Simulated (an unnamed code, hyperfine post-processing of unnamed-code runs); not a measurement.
# Fermi-contact shifts in LiCoPO4, part 2 of 2

Wanted: contact shifts and dipolar anisotropies of 7Li, 31P and 17O in paramagnetic LiCoPO4 at 320 K.

DFT, PBEsol+U, plane-wave PAW, default files, collinear spin, scalar-relativistic.

So far: Set-up; The ferromagnetic state.

## Step 3: Spin flips

Above the ordering point the moments are not free: their couplings set the Weiss constant, which scales every shift. Reversing one ion measures these couplings, and shows at once how much of each shift that ion sends.

input.yaml

```yaml
crystal:
  lattice:
    - [2.4456343303, 1.4119876389, 15.7370324019]
    - [-2.4456343303, 1.4119876389, 15.7370324019]
    - [0.0, -2.8239752779, 15.7370324019]
  atoms:
    - { symbol: Co, position: [0.920199153, 0.920199153, 0.920199153], spin: -2.6 }
    - { symbol: Co, position: [0.079800847, 0.079800847, 0.079800847], spin: 2.6 }
    - { symbol: Co, position: [0.4202008257, 0.4202008257, 0.4202008257], spin: 2.6 }
    - { symbol: Co, position: [0.5797991743, 0.5797991743, 0.5797991743], spin: 2.6 }
    - { symbol: P, position: [0.287250365, 0.287250365, 0.287250365] }
    - { symbol: P, position: [0.787252088, 0.787252088, 0.787252088] }
    - { symbol: P, position: [0.212747912, 0.212747912, 0.212747912] }
    - { symbol: P, position: [0.712749635, 0.712749635, 0.712749635] }
    - { symbol: O, position: [0.2971225965, 0.9614622952, 0.5695318153] }
    - { symbol: O, position: [0.7971236921, 0.4614645243, 0.0695338198] }
    - { symbol: O, position: [0.9304661802, 0.2028763079, 0.5385354757] }
    - { symbol: O, position: [0.4304681847, 0.7028774035, 0.0385377048] }
    - { symbol: O, position: [0.2028763079, 0.5385354757, 0.9304661802] }
    - { symbol: O, position: [0.7028774035, 0.0385377048, 0.4304681847] }
    - { symbol: O, position: [0.9614622952, 0.5695318153, 0.2971225965] }
    - { symbol: O, position: [0.4614645243, 0.0695338198, 0.7971236921] }
    - { symbol: O, position: [0.5695318153, 0.2971225965, 0.9614622952] }
    - { symbol: O, position: [0.0695338198, 0.7971236921, 0.4614645243] }
    - { symbol: O, position: [0.5385354757, 0.9304661802, 0.2028763079] }
    - { symbol: O, position: [0.0385377048, 0.4304681847, 0.7028774035] }
    - { symbol: O, position: [0.1809742442, 0.1809742442, 0.1809742442] }
    - { symbol: O, position: [0.6809758782, 0.6809758782, 0.6809758782] }
    - { symbol: O, position: [0.8190257558, 0.8190257558, 0.8190257558] }
    - { symbol: O, position: [0.3190241218, 0.3190241218, 0.3190241218] }
    - { symbol: Li, position: [0.8581104452, 0.8581104452, 0.8581104452] }
    - { symbol: Li, position: [0.3581099209, 0.3581099209, 0.3581099209] }
    - { symbol: Li, position: [0.6418900791, 0.6418900791, 0.6418900791] }
    - { symbol: Li, position: [0.1418895548, 0.1418895548, 0.1418895548] }
magnetization:
  spin_polarized: true
kpoints:
  mp_grid: { grid: [5, 5, 5] }
scf:
  lower_state_search: "off"
  occupations: { method: fermi_dirac, width: 0.02 }
hamiltonian:
  xc: pbesol
  hubbard: [{ species: Co, l: d, u_eff: 3.3 }]
output:
  efg:
    contact_densities: true
    quadrupole_moments_barn: { Co: 0.42, O: -0.02558, Li: -0.0401 }
  forces: false
```

Command:

```
dft run input.yaml --threads 8 --pin off --max-ram 16384MiB --backend cpu --events-out ev --progress --plain --runs-dir out
```

Log:

```text
[a pick of lines, long numbers rounded; other set-up, energy and force rows are left out]
[...]
atom   1  Co V_zz =   +13.020487   η = 0.0000   by run symmetry: allowed   C_q = +132.2303 MHz
[...]
atom   2  Co V_zz =   +12.849022   η = 0.0000   by run symmetry: allowed   C_q = +130.4889 MHz
[...]
atom   3  Co V_zz =   +12.849069   η = 0.0000   by run symmetry: allowed   C_q = +130.4894 MHz
[...]
atom   4  Co V_zz =   +13.020749   η = 0.0000   by run symmetry: allowed   C_q = +132.2329 MHz
[...]
atom   5  P  V_zz =    -3.339671   η = 0.0000   by run symmetry: allowed
[...]
atom   6  P  V_zz =    -3.322869   η = 0.0000   by run symmetry: allowed
[...]
atom   7  P  V_zz =    -3.339929   η = 0.0000   by run symmetry: allowed
[...]
atom   8  P  V_zz =    -3.322640   η = 0.0000   by run symmetry: allowed
[...]
atom   9  O  V_zz =    +9.670047   η = 0.3063   by run symmetry: allowed   C_q = -5.9811 MHz
[...]
atom  14  O  V_zz =    +9.638797   η = 0.3087   by run symmetry: allowed   C_q = -5.9618 MHz
[...]
atom  15  O  V_zz =    +9.670047   η = 0.3063   by run symmetry: allowed   C_q = -5.9811 MHz
[...]
atom  16  O  V_zz =    +9.638748   η = 0.3087   by run symmetry: allowed   C_q = -5.9618 MHz
[...]
atom  21  O  V_zz =    +7.851543   η = 0.0000   by run symmetry: allowed   C_q = -4.8563 MHz
[...]
atom  22  O  V_zz =    +7.872050   η = 0.0000   by run symmetry: allowed   C_q = -4.8690 MHz
[...]
atom  23  O  V_zz =    +7.871997   η = 0.0000   by run symmetry: allowed   C_q = -4.8690 MHz
[...]
atom  24  O  V_zz =    +7.851564   η = 0.0000   by run symmetry: allowed   C_q = -4.8564 MHz
[...]
atom  25  Li V_zz =    -0.251399   η = 0.0000   by run symmetry: allowed   C_q = +0.2438 MHz
[...]
atom  26  Li V_zz =    -0.251752   η = 0.0000   by run symmetry: allowed   C_q = +0.2441 MHz
[...]
atom  27  Li V_zz =    -0.251402   η = 0.0000   by run symmetry: allowed   C_q = +0.2438 MHz
[...]
atom  28  Li V_zz =    -0.251749   η = 0.0000   by run symmetry: allowed   C_q = +0.2441 MHz
[...]
Occupation matrices written to <dir>
```

Elapsed: 74 s, on 8 threads of Arm Neoverse V2, shared host; peak memory 3 GiB; 9.6 min of CPU time.

The parallel state has -33125.4854 eV at zero smearing. Each flip reverses one ion with all its periodic images. It gives an energy and, by half the change of the contact field, the share of that set of ions in each shift at 320 K (ppm; atoms of one site can get unlike shares):

| atom reversed | energy (eV) | change (meV) | Li | P | O(1) | O(2) |
| --- | --- | --- | --- | --- | --- | --- |
| Co1 | -33125.4736 | 11.8 | 0.4 / 12 / 21 / 57 | -1.0 / 0.1 / 2530 / 4150 | 1.5 / 11900 / 12400 | 16 / 31 / 589 / 780 |

In mean-field theory Θ = ΔE (S + 1) / (6 S k_B): Θ = 38 K. Couplings between an ion and its own images are missing, but in this cell they lie beyond the nearest magnetic neighbours. Θ = 0 is used for the shifts.

## Step 4: Other levels of theory

Spin transfer to the ligands hangs on how far the functional delocalises the open shell, so other levels show how much the fields depend on it.

Contact fields (T) with all moments parallel; times on 8 threads of Arm Neoverse V2, shared host. Each level takes the cutoff that its files ask for.

```csv
level,moment (μB),time,Li,P,O(1),O(2)
PBEsol +U Co 3.3 eV,12.00,45 s,0.0259,1.91,6.96,0.405
r2SCAN +U Co 1 eV,12.00,66 s,0.0145,1.80,7.75,0.502
PBEsol +U Co 5 eV,12.00,27 s,0.0221,1.84,6.36,0.368
```

## Step 5: From fields to shifts

The shift is δ = B · g μB (S + 1) / (3 k_B (T − Θ)) with g = 2; at 320 K and Θ = 0 K one tesla gives 3499 ppm. The anisotropy is a sum over point dipoles on the Co ions, scaled alike; on atoms bound to Co, spin in their own p shell adds an anisotropy that this leaves out.

```
site  nucleus  δ_iso (ppm)  with the calculated Θ  reduced anisotropy (ppm)  asymmetry
  Li      7Li           91                    103                      1130       0.00
   P      31P         6680                   7580                      -315       0.00
O(1)      17O        24300                  27600                     -1990       0.35
O(2)      17O         1420                   1610                       808       0.00
```

The reduced anisotropy is δ_zz − δ_iso, with zz the principal value farthest from δ_iso. The Weiss constant adds its own doubt: exchange couplings from semilocal functionals with a U can miss even their sign, and a Θ lower by 100 K would lower every shift by 24 %.

7Li MAS at 11.7 T (193.6 MHz), 20 kHz, 320 K; contact and dipolar shift alone, no orbital or quadrupolar part; lines under 1.5 % of the strongest are left out. Lines of the NMR spectrum (strongest = 100):

```
position (ppm)      label  intensity
        -735.7      Li -8        1.9
        -632.4      Li -7        6.4
        -529.1      Li -6         25
        -425.8      Li -5         77
        -322.5      Li -4        100
        -219.2      Li -3         66
        -115.9      Li -2         44
         -12.6      Li -1         17
          90.7  Li centre         31
         194.0      Li +1         44
         297.3      Li +2         21
         400.6      Li +3         22
         503.9      Li +4         37
         607.2      Li +5         13
         710.5      Li +6         24
         813.8      Li +7         25
         917.1      Li +8         27
        1020.4      Li +9         20
        1123.7     Li +10         12
        1227.0     Li +11        5.8
        1330.3     Li +12        2.4
```

31P MAS at 11.7 T (201.8 MHz), 20 kHz, 320 K; contact and dipolar shift alone, no orbital or quadrupolar part; lines under 1.5 % of the strongest are left out. NMR lines, with heights relative to the strongest:

```
position (ppm)     label  intensity
        6282.2      P -4        3.1
        6381.3      P -3         10
        6480.4      P -2         38
        6579.5      P -1         32
        6678.6  P centre         71
        6777.7      P +1        100
        6876.8      P +2         22
        6975.9      P +3        2.7
```

## Step 6: Outcome

* spin of Co: 1.50
* Weiss constant, mean field (rough, not used): 38 K
* 7Li contact shift at 320 K, Θ = 0 K: 91 ppm
* 31P contact shift at 320 K, Θ = 0 K: 6680 ppm
* 17O contact shift at 320 K, Θ = 0 K: 24300, 1420 ppm

**Reading.** At 320 K the Co moments shift 7Li on Li by 91 ppm, 31P on P by 6680 ppm, 17O on O(1) by 24300 ppm and 17O on O(2) by 1420 ppm, scaled with a pure Curie law. No measured Weiss constant is at hand, and the one from single flips is too rough to scale with, so the shifts are given for a pure Curie law; each 30 K of Θ would move them by about 9 %. The calculated Θ of 38 K would multiply them by 1.13. Over the levels shown that keep the moment, the field at Li runs from 0.0145 T (r2SCAN +U Co 1 eV) to 0.0259 T (PBEsol +U Co 3.3 eV). 1 further run of this session (trial settings, or flips that did not finish) is not shown. All this holds only well above the ordering temperature and the strongest exchange, neither of which is computed. The orbital (chemical) shift and the pseudocontact shift from g anisotropy are not included. The moment is taken as spin only; Co in this state can carry an orbital part, which raises the real effective moment. For anions bound to the magnetic ion the point-dipole anisotropy lacks the spin in their own p orbitals, and their lines are broad and relax fast. On O(2) total and valence fields differ by over a quarter of the total (by up to 0.75 times the total); that core part hangs on the functional and on the program's treatment of the cores, and where it exceeds the total neither size nor sign of the shift is settled. The dipole sum is for a spherical crystallite; bulk susceptibility, which broadens real lines, and quadrupolar couplings are left out.

[Logs are printed without paths, hosts, clocks, repeated set-up lines and the standing remarks that a program may print on its own settings, such as how far it seeks lower states.]

[Hosts, paths, dates, database ids (printed as entryN), source tags and the programs' standing remarks are cut or masked in the printed files.]
